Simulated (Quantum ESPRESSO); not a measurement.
# Band extrema and thermoelectric coefficients of MgS, part 2 of 7

Wanted: the gap, valleys, effective masses and constant-relaxation-time transport of MgS.

Quantum ESPRESSO 7.5; DFT LDA, scalar-relativistic, plane waves, GBRV ultrasoft pseudopotentials.

So far, gap on the ground-state mesh (eV): step 2 (a first look on a coarse mesh) 3.15.

**3. Relaxing the structure**

Band edges move by tens of meV for each per cent of volume, so cell and ions are relaxed before anything is read from the bands.

relax.in

```
 &control
    calculation='vc-relax',
    prefix='x',
    outdir='./tmp',
    pseudo_dir='./pseudo',
    tprnfor=.true.,
    tstress=.true.,
    forc_conv_thr=2.0d-05,
    etot_conv_thr=1.0d-07,
    nstep=40,
 /
 &system
    ibrav=0,
    nat=4,
    ntyp=2,
    ecutwfc=45.0,
    ecutrho=270.0,
    occupations='fixed',
    nbnd=18,
 /
 &electrons
    conv_thr=1.0d-11,
    mixing_beta=0.7,
    electron_maxstep=100,
 /
 &ions
 /
 &cell
    press_conv_thr=0.1,
 /
ATOMIC_SPECIES
 Mg     24.3050  Mg.upf
 S      32.0600  S.upf
CELL_PARAMETERS angstrom
     4.034621936    0.000000000    0.000000000
    -2.017310968    3.494085092    0.000000000
     0.000000000    0.000000000    6.432294000
ATOMIC_POSITIONS crystal
 Mg     0.666666667   0.333333333   0.495755000
 Mg     0.333333333   0.666666667   0.995755000
 S      0.333333333   0.666666667   0.379244000
 S      0.666666667   0.333333333   0.879244000
K_POINTS automatic
 6 6 4 0 0 0
```

The run is started by

```
$ OMP_NUM_THREADS=1 mpirun -n 4 pw.x -nk 4 -in relax.in > relax.out
```

Output:

```text
[banner, memory and clock lines left out]
Program PWSCF v.7.5

     Message from routine setup:
     using ibrav=0 with symmetry is DISCOURAGED, use correct ibrav instead

     G-vector sticks info

     bravais-lattice index     =            0
     lattice parameter (alat)  =       7.6243  a.u.
     unit-cell volume          =     611.9259 (a.u.)^3
     number of atoms/cell      =            4
     number of atomic types    =            2
     number of electrons       =        32.00
     number of Kohn-Sham states=           18
     kinetic-energy cutoff     =      45.0000  Ry
     charge density cutoff     =     270.0000  Ry
     scf convergence threshold =      1.0E-11
     mixing beta               =       0.7000
     number of iterations used =            8  plain     mixing
     energy convergence thresh.=      1.0E-07
     force convergence thresh. =      2.0E-05
     press convergence thresh. =      1.0E-01
     Exchange-correlation=  SLA  PZ   NOGX NOGC
                           (   1   1   0   0   0   0   0)
     nstep                     =           40

     celldm(1)=   7.624330  celldm(2)=   0.000000  celldm(3)=   0.000000
     celldm(4)=   0.000000  celldm(5)=   0.000000  celldm(6)=   0.000000

     crystal axes: (cart. coord. in units of alat)
               a(1) = (   1.000000   0.000000   0.000000 )
               a(2) = (  -0.500000   0.866025   0.000000 )
               a(3) = (   0.000000   0.000000   1.594274 )

     reciprocal axes: (cart. coord. in units 2 pi/alat)
               b(1) = (  1.000000  0.577350 -0.000000 )
               b(2) = (  0.000000  1.154701  0.000000 )
               b(3) = (  0.000000 -0.000000  0.627245 )

     PseudoPot. # 1 for Mg read from file:
     ./pseudo/Mg.upf
     Pseudo is Ultrasoft, Zval = 10.0
     Using radial grid of  821 points,  7 beta functions with:
                l(1) =   0
                l(2) =   0
                l(3) =   0
                l(4) =   1
                l(5) =   1
                l(6) =   2
                l(7) =   2
     Q(r) pseudized with  8 coefficients,  rinner =    1.200   1.200   1.200
                                                       1.200   1.200

     PseudoPot. # 2 for S  read from file:
     ./pseudo/S.upf
     Pseudo is Ultrasoft + core correction, Zval =  6.0
     Using radial grid of  907 points,  6 beta functions with:
                l(1) =   0
                l(2) =   0
                l(3) =   1
                l(4) =   1
                l(5) =   2
                l(6) =   2
     Q(r) pseudized with  8 coefficients,  rinner =    1.300   1.300   1.300
                                                       1.300   1.300

     atomic species   valence    mass     pseudopotential
     Mg               10.00    24.30500     Mg( 1.00)
     S                 6.00    32.06000     S ( 1.00)

     12 Sym. Ops. (no inversion) found ( 6 have fractional translation)

   Cartesian axes

     site n.     atom                  positions (alat units)
         1        Mg     tau(   1) = (   0.5000000   0.2886751   0.7903694  )
         2        Mg     tau(   2) = (  -0.0000000   0.5773503   1.5875066  )
         3        S      tau(   3) = (  -0.0000000   0.5773503   0.6046190  )
         4        S      tau(   4) = (   0.5000000   0.2886751   1.4017561  )

     number of k points=    21
                       cart. coord. in units 2pi/alat
        k(    1) = (   0.0000000   0.0000000   0.0000000), wk =   0.0138889
        k(    2) = (   0.0000000   0.0000000   0.1568112), wk =   0.0277778
        k(    3) = (   0.0000000   0.0000000  -0.3136223), wk =   0.0138889
        k(    4) = (   0.0000000   0.1924501   0.0000000), wk =   0.0833333
        k(    5) = (   0.0000000   0.1924501   0.1568112), wk =   0.1666667
        k(    6) = (   0.0000000   0.1924501  -0.3136223), wk =   0.0833333
        k(    7) = (   0.0000000   0.3849002   0.0000000), wk =   0.0833333
        k(    8) = (   0.0000000   0.3849002   0.1568112), wk =   0.1666667
        k(    9) = (   0.0000000   0.3849002  -0.3136223), wk =   0.0833333
        k(   10) = (   0.0000000  -0.5773503   0.0000000), wk =   0.0416667
        k(   11) = (   0.0000000  -0.5773503   0.1568112), wk =   0.0833333
        k(   12) = (   0.0000000  -0.5773503  -0.3136223), wk =   0.0416667
        k(   13) = (   0.1666667   0.2886751   0.0000000), wk =   0.0833333
        k(   14) = (   0.1666667   0.2886751   0.1568112), wk =   0.1666667
        k(   15) = (   0.1666667   0.2886751  -0.3136223), wk =   0.0833333
        k(   16) = (   0.1666667   0.4811252   0.0000000), wk =   0.1666667
[...]
Dense  grid:    45795 G-vectors     FFT dimensions: (  40,  40,  64)

     Smooth grid:    24987 G-vectors     FFT dimensions: (  36,  36,  54)

     Initial potential from superposition of free atoms

     starting charge      31.3995, renormalised to      32.0000
     Starting wfcs are   18 randomized atomic wfcs

     per-process dynamical memory:    43.0 Mb

     Self-consistent Calculation

     iteration #  1     ecut=    45.00 Ry     beta= 0.70
     Davidson diagonalization with overlap
     ethr =  1.00E-02,  avg # of iterations =  5.5

     total energy              =    -298.58564471 Ry
     estimated scf accuracy    <       0.38296920 Ry

     iteration #  2     ecut=    45.00 Ry     beta= 0.70
     Davidson diagonalization with overlap
     ethr =  1.20E-03,  avg # of iterations =  2.4

     total energy              =    -298.71161168 Ry
     estimated scf accuracy    <       0.09128144 Ry

     iteration #  3     ecut=    45.00 Ry     beta= 0.70
     Davidson diagonalization with overlap
     ethr =  2.85E-04,  avg # of iterations =  2.4

     total energy              =    -298.72562264 Ry
     estimated scf accuracy    <       0.00256476 Ry

     iteration #  4     ecut=    45.00 Ry     beta= 0.70
     Davidson diagonalization with overlap
     ethr =  8.01E-06,  avg # of iterations = 10.0

     total energy              =    -298.72679803 Ry
     estimated scf accuracy    <       0.00122842 Ry

     iteration #  5     ecut=    45.00 Ry     beta= 0.70
     Davidson diagonalization with overlap
     ethr =  3.84E-06,  avg # of iterations =  2.7

     total energy              =    -298.72720218 Ry
     estimated scf accuracy    <       0.00031082 Ry

     iteration #  6     ecut=    45.00 Ry     beta= 0.70
     Davidson diagonalization with overlap
     ethr =  9.71E-07,  avg # of iterations =  2.0

     total energy              =    -298.72724119 Ry
     estimated scf accuracy    <       0.00001266 Ry

     iteration #  7     ecut=    45.00 Ry     beta= 0.70
[...]
l(3) =   1
                l(4) =   1
                l(5) =   2
                l(6) =   2
     Q(r) pseudized with  8 coefficients,  rinner =    1.300   1.300   1.300
[...]
atomic species   valence    mass     pseudopotential
     Mg               10.00    24.30500     Mg( 1.00)
     S                 6.00    32.06000     S ( 1.00)

     12 Sym. Ops. (no inversion) found ( 6 have fractional translation)

   Cartesian axes

     site n.     atom                  positions (alat units)
         1        Mg     tau(   1) = (   0.4937346   0.2850578   0.7822660  )
         2        Mg     tau(   2) = (  -0.0000000   0.5701156   1.5699843  )
         3        S      tau(   3) = (  -0.0000000   0.5701156   0.5962394  )
         4        S      tau(   4) = (   0.4937346   0.2850578   1.3839577  )

     number of k points=    21
                       cart. coord. in units 2pi/alat
[...]
k(   14) = (   0.1687816   0.2923384   0.1586862), wk =   0.1666667
        k(   15) = (   0.1687816   0.2923384  -0.3173724), wk =   0.0833333
        k(   16) = (   0.1687816   0.4872307   0.0000000), wk =   0.1666667
        k(   17) = (   0.1687816   0.4872307   0.1586862), wk =   0.3333333
        k(   18) = (   0.1687816   0.4872307  -0.3173724), wk =   0.1666667
        k(   19) = (   0.3375633   0.5846768   0.0000000), wk =   0.0277778
        k(   20) = (   0.3375633   0.5846768   0.1586862), wk =   0.0555556
        k(   21) = (   0.3375633   0.5846768  -0.3173724), wk =   0.0277778

     Dense  grid:    44151 G-vectors     FFT dimensions: (  40,  40,  64)

     Smooth grid:    24045 G-vectors     FFT dimensions: (  36,  36,  54)

     Initial potential from superposition of free atoms

     starting charge      31.3995, renormalised to      32.0000
     Starting wfcs are   18 randomized atomic wfcs

     per-process dynamical memory:    69.2 Mb

     Self-consistent Calculation

[...]
c_bands:  1 eigenvalues not converged
     c_bands:  1 eigenvalues not converged
[...]
total energy              =    -298.72886390 Ry
[...]
iteration #  7     ecut=    45.00 Ry     beta= 0.70
     Davidson diagonalization with overlap
     ethr =  4.44E-09,  avg # of iterations =  4.9

     total energy              =    -298.72886569 Ry
     estimated scf accuracy    <       0.00000136 Ry

     iteration #  8     ecut=    45.00 Ry     beta= 0.70
     Davidson diagonalization with overlap
     ethr =  4.25E-09,  avg # of iterations =  2.0

     total energy              =    -298.72886587 Ry
     estimated scf accuracy    <       0.00000004 Ry

     iteration #  9     ecut=    45.00 Ry     beta= 0.70
     Davidson diagonalization with overlap
     ethr =  1.30E-10,  avg # of iterations =  5.8

     total energy              =    -298.72886591 Ry
     estimated scf accuracy    <          5.8E-09 Ry

     iteration # 10     ecut=    45.00 Ry     beta= 0.70
     Davidson diagonalization with overlap
     ethr =  1.83E-11,  avg # of iterations =  2.6

     total energy              =    -298.72886591 Ry
     estimated scf accuracy    <          1.1E-09 Ry

     iteration # 11     ecut=    45.00 Ry     beta= 0.70
     Davidson diagonalization with overlap
     ethr =  3.47E-12,  avg # of iterations =  3.7

     total energy              =    -298.72886591 Ry
     estimated scf accuracy    <          1.7E-12 Ry

     iteration # 12     ecut=    45.00 Ry     beta= 0.70
     Davidson diagonalization with overlap
     ethr =  1.00E-13,  avg # of iterations =  5.0

     total energy              =    -298.72886591 Ry
     estimated scf accuracy    <          1.4E-11 Ry

     iteration # 13     ecut=    45.00 Ry     beta= 0.70
     Davidson diagonalization with overlap
     ethr =  1.00E-13,  avg # of iterations =  2.0

     total energy              =    -298.72886591 Ry
     estimated scf accuracy    <          2.8E-13 Ry

     iteration # 14     ecut=    45.00 Ry     beta= 0.70
     Davidson diagonalization with overlap
     ethr =  1.00E-13,  avg # of iterations =  1.0

     End of self-consistent calculation

          k = 0.0000 0.0000 0.0000 (  2941 PWs)   bands (ev):

[...]
k =-0.0000-0.0000 0.1587 (  2960 PWs)   bands (ev):

[...]
k = 0.0000 0.0000-0.3174 (  2978 PWs)   bands (ev):

[...]
k =-0.0000 0.1949 0.0000 (  2986 PWs)   bands (ev):

[...]
k =-0.0000 0.1949 0.1587 (  2995 PWs)   bands (ev):

[...]
k =-0.0000 0.1949-0.3174 (  2996 PWs)   bands (ev):

[...]
k =-0.0000 0.3898 0.0000 (  3014 PWs)   bands (ev):

[...]
k =-0.0000 0.3898 0.1587 (  3005 PWs)   bands (ev):

[...]
k =-0.0000 0.3898-0.3174 (  3006 PWs)   bands (ev):

[...]
k = 0.0000-0.5847-0.0000 (  3038 PWs)   bands (ev):

[...]
k = 0.0000-0.5847 0.1587 (  3020 PWs)   bands (ev):

[...]
k = 0.0000-0.5847-0.3174 (  3004 PWs)   bands (ev):

[...]
k = 0.1688 0.2923 0.0000 (  3000 PWs)   bands (ev):

[...]
k = 0.1688 0.2923 0.1587 (  3005 PWs)   bands (ev):

[...]
8.4922   9.0990

          k = 0.1688 0.2923-0.3174 (  3010 PWs)   bands (ev):

[...]
8.6676   8.6676

          k = 0.1688 0.4872 0.0000 (  3013 PWs)   bands (ev):

[...]
8.2412   8.8157

          k = 0.1688 0.4872 0.1587 (  3010 PWs)   bands (ev):

[...]
8.1186   8.9055

          k = 0.1688 0.4872-0.3174 (  3020 PWs)   bands (ev):

   -69.8540 -69.8540 -37.2963 -37.2963 -37.2941 -37.2941 -37.2934 -37.2934
    -7.3983  -7.3983   0.1496   0.1496   1.7019   1.7019   2.5799   2.5799
     8.3029   8.3029

          k = 0.3376 0.5847 0.0000 (  2994 PWs)   bands (ev):

   -69.8540 -69.8540 -37.2958 -37.2958 -37.2944 -37.2944 -37.2944 -37.2935
    -7.3357  -7.3357   0.5875   0.8223   0.8223   1.7917   1.7948   1.7948
     7.8094  10.1154

          k = 0.3376 0.5847 0.1587 (  3015 PWs)   bands (ev):

   -69.8540 -69.8540 -37.2961 -37.2961 -37.2943 -37.2941 -37.2941 -37.2936
    -7.3315  -7.3315   0.4872   0.4872   0.7250   1.5603   2.2918   2.2918
     8.3355   9.5318

          k = 0.3376 0.5847-0.3174 (  3024 PWs)   bands (ev):

   -69.8540 -69.8540 -37.2964 -37.2964 -37.2940 -37.2940 -37.2939 -37.2939
    -7.3273  -7.3273   0.2747   0.2747   1.0991   1.0991   2.6867   2.6867
     8.8814   8.8814

     highest occupied, lowest unoccupied level (ev):     3.2325    6.5810

!    total energy              =    -298.72886591 Ry
     estimated scf accuracy    <          1.5E-14 Ry

     The total energy is the sum of the following terms:
     one-electron contribution =    -227.29084047 Ry
     hartree contribution      =     114.49998667 Ry
     xc contribution           =     -49.89315999 Ry
     ewald contribution        =    -136.04485211 Ry

     convergence has been achieved in  14 iterations

     Forces acting on atoms (cartesian axes, Ry/au):

     atom    1 type  1   force =    -0.00000000    0.00000000    0.00000296
     atom    2 type  1   force =    -0.00000000   -0.00000000    0.00000296
     atom    3 type  2   force =     0.00000000    0.00000000   -0.00000296
     atom    4 type  2   force =    -0.00000000    0.00000000   -0.00000296

     Total force =     0.000006     Total SCF correction =     0.000000

     Computing stress (Cartesian axis) and pressure

          total   stress  (Ry/bohr**3)                   (kbar)     P=        0.05
   0.00000040  -0.00000000   0.00000000            0.06       -0.00        0.00
  -0.00000000   0.00000040   0.00000000           -0.00        0.06        0.00
   0.00000000   0.00000000   0.00000025            0.00        0.00        0.04

     XML data file, charge density, pseudopotentials, collected wavefunctions
```

The job ended after 1.7 min (4 MPI ranks of Arm Neoverse V1, shared host; peak memory 0.15 GiB; 6.7 min of CPU time).

Relaxation path:

```
step  energy less that of the first step (eV)  largest force (eV/Å)  volume (Å³)
   1                                   0.0000                0.0515        90.68
   2                                  -0.0114                0.0377        89.70
   3                                  -0.0214                0.0148        88.24
   4                                  -0.0230                0.0001        87.33
   5                                  -0.0230                0.0013        87.37
   6                                  -0.0230                0.0022        87.38
   7                                  -0.0230                0.0033        87.38
   8                                  -0.0230                0.0043        87.38
   9                                  -0.0230                0.0044        87.38
  10                                  -0.0230                0.0031        87.37
  11                                  -0.0230                0.0009        87.37
  12                                  -0.0230                0.0001        87.37
  13                                  -0.0219                0.0001        87.37
```

```
conventional cell, symmetrised  before  after  change
                         a (Å)   4.035  3.984  -1.3 %
                         b (Å)   4.035  3.984  -1.3 %
                         c (Å)   6.432  6.356  -1.2 %
              volume (Å³/atom)   22.67  21.84  -3.6 %
```

Final coordinates:

```xyz
4
Lattice="3.9841 0.0000 0.0000 -1.9920 3.4503 0.0000 0.0000 0.0000 6.3563" Properties=species:S:1:pos:R:3 pbc="T T T"
Mg    1.9920    1.1501    3.1561
Mg    0.0000    2.3002    6.3343
S     0.0000    2.3002    2.4056
S     1.9920    1.1501    5.5837
```

Numbers from this step:

| Quantity | Value |
| --- | --- |
| free energy | -4064.4133 eV |
| energy per atom | -1016.1033 eV |
| volume per atom | 21.84 Å³ |
| pressure | 0.005333 GPa |
| gap on the ground-state mesh | 3.349 eV |

The relaxation ends with a largest force of 7.6e-5 eV/Å.

[end of part 2 of 7]

[Launcher and loader lines and one remark on files are left out of these logs.]

[Logs are printed without paths, hosts, clocks, repeated set-up lines and the standing remarks that a program may print on its own settings, such as how far it seeks lower states.]

[Hosts, paths, dates, database ids (printed as entryN), source tags and the programs' standing remarks are cut or masked in the printed files.]
